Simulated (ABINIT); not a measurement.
Planning a run of ABINIT 10.8.3 on SnS (Pnma). The input:

```
acell 3*1.0 Angstrom
rprim 
  11.200000000000 0.000000000000 0.000000000000
  0.000000000000 3.987000000000 0.000000000000
  0.000000000000 0.000000000000 4.334000000000
ntypat 2
znucl 50 16
natom 8
typat 1 1 1 1 2 2 2 2
xred 
  0.119400000000 0.250000000000 0.119800000000
  0.380600000000 0.750000000000 0.619800000000
  0.619400000000 0.250000000000 0.380200000000
  0.880600000000 0.750000000000 0.880200000000
  0.850800000000 0.250000000000 0.479300000000
  0.649200000000 0.750000000000 0.979300000000
  0.350800000000 0.250000000000 0.020700000000
  0.149200000000 0.750000000000 0.520700000000
pp_dirpath "pseudos"
pseudos "Sn.upf, S.upf"
ecut 38
ngkpt 1 4 4
nshiftk 1
shiftk 0 0 0
kptopt 1
chksymbreak 0
istwfk *1
occopt 1
irdwfk 1
optdriver 3
nband 160
ecuteps 3.3
inclvkb 2
awtr 1
symchi 1
indata_prefix "in"
outdata_prefix "out"
tmpdata_prefix "tmp"
```

```sh
OMP_NUM_THREADS=1 mpirun -n 8 abinit run.abi > log
```

Q: Estimate wall time and host memory on 8 MPI ranks of Intel Xeon Platinum 8375C at 2.90GHz (Ice Lake), shared host.

It took 8.6 min; on shared hardware allow 4.3 min to 17 min. Peak host memory was 8.2 GiB.

[Paths, hosts, dates, memory and timing lines, banners, echoed tables and standing remarks are left out of the program output.]

[Logs are printed without paths, hosts, clocks, repeated set-up lines and the standing remarks that a program may print on its own settings, such as how far it seeks lower states.]

[Runs of the session that timed out or met a known fault of the program may be left out.]

[Hosts, paths, dates, database ids (printed as entryN), source tags and the programs' standing remarks are cut or masked in the printed files.]

[G0W0 gaps are taken among the corrected bands and points alone; a level outside them can change the order at an edge.]

[Where the unnamed code stands beside ABINIT at settings called matched, ABINIT's density can come from a denser mesh and the files from another edition; pairs whose starting gaps differed by over 0.03 eV were left out, so agreement reads better than it is.]
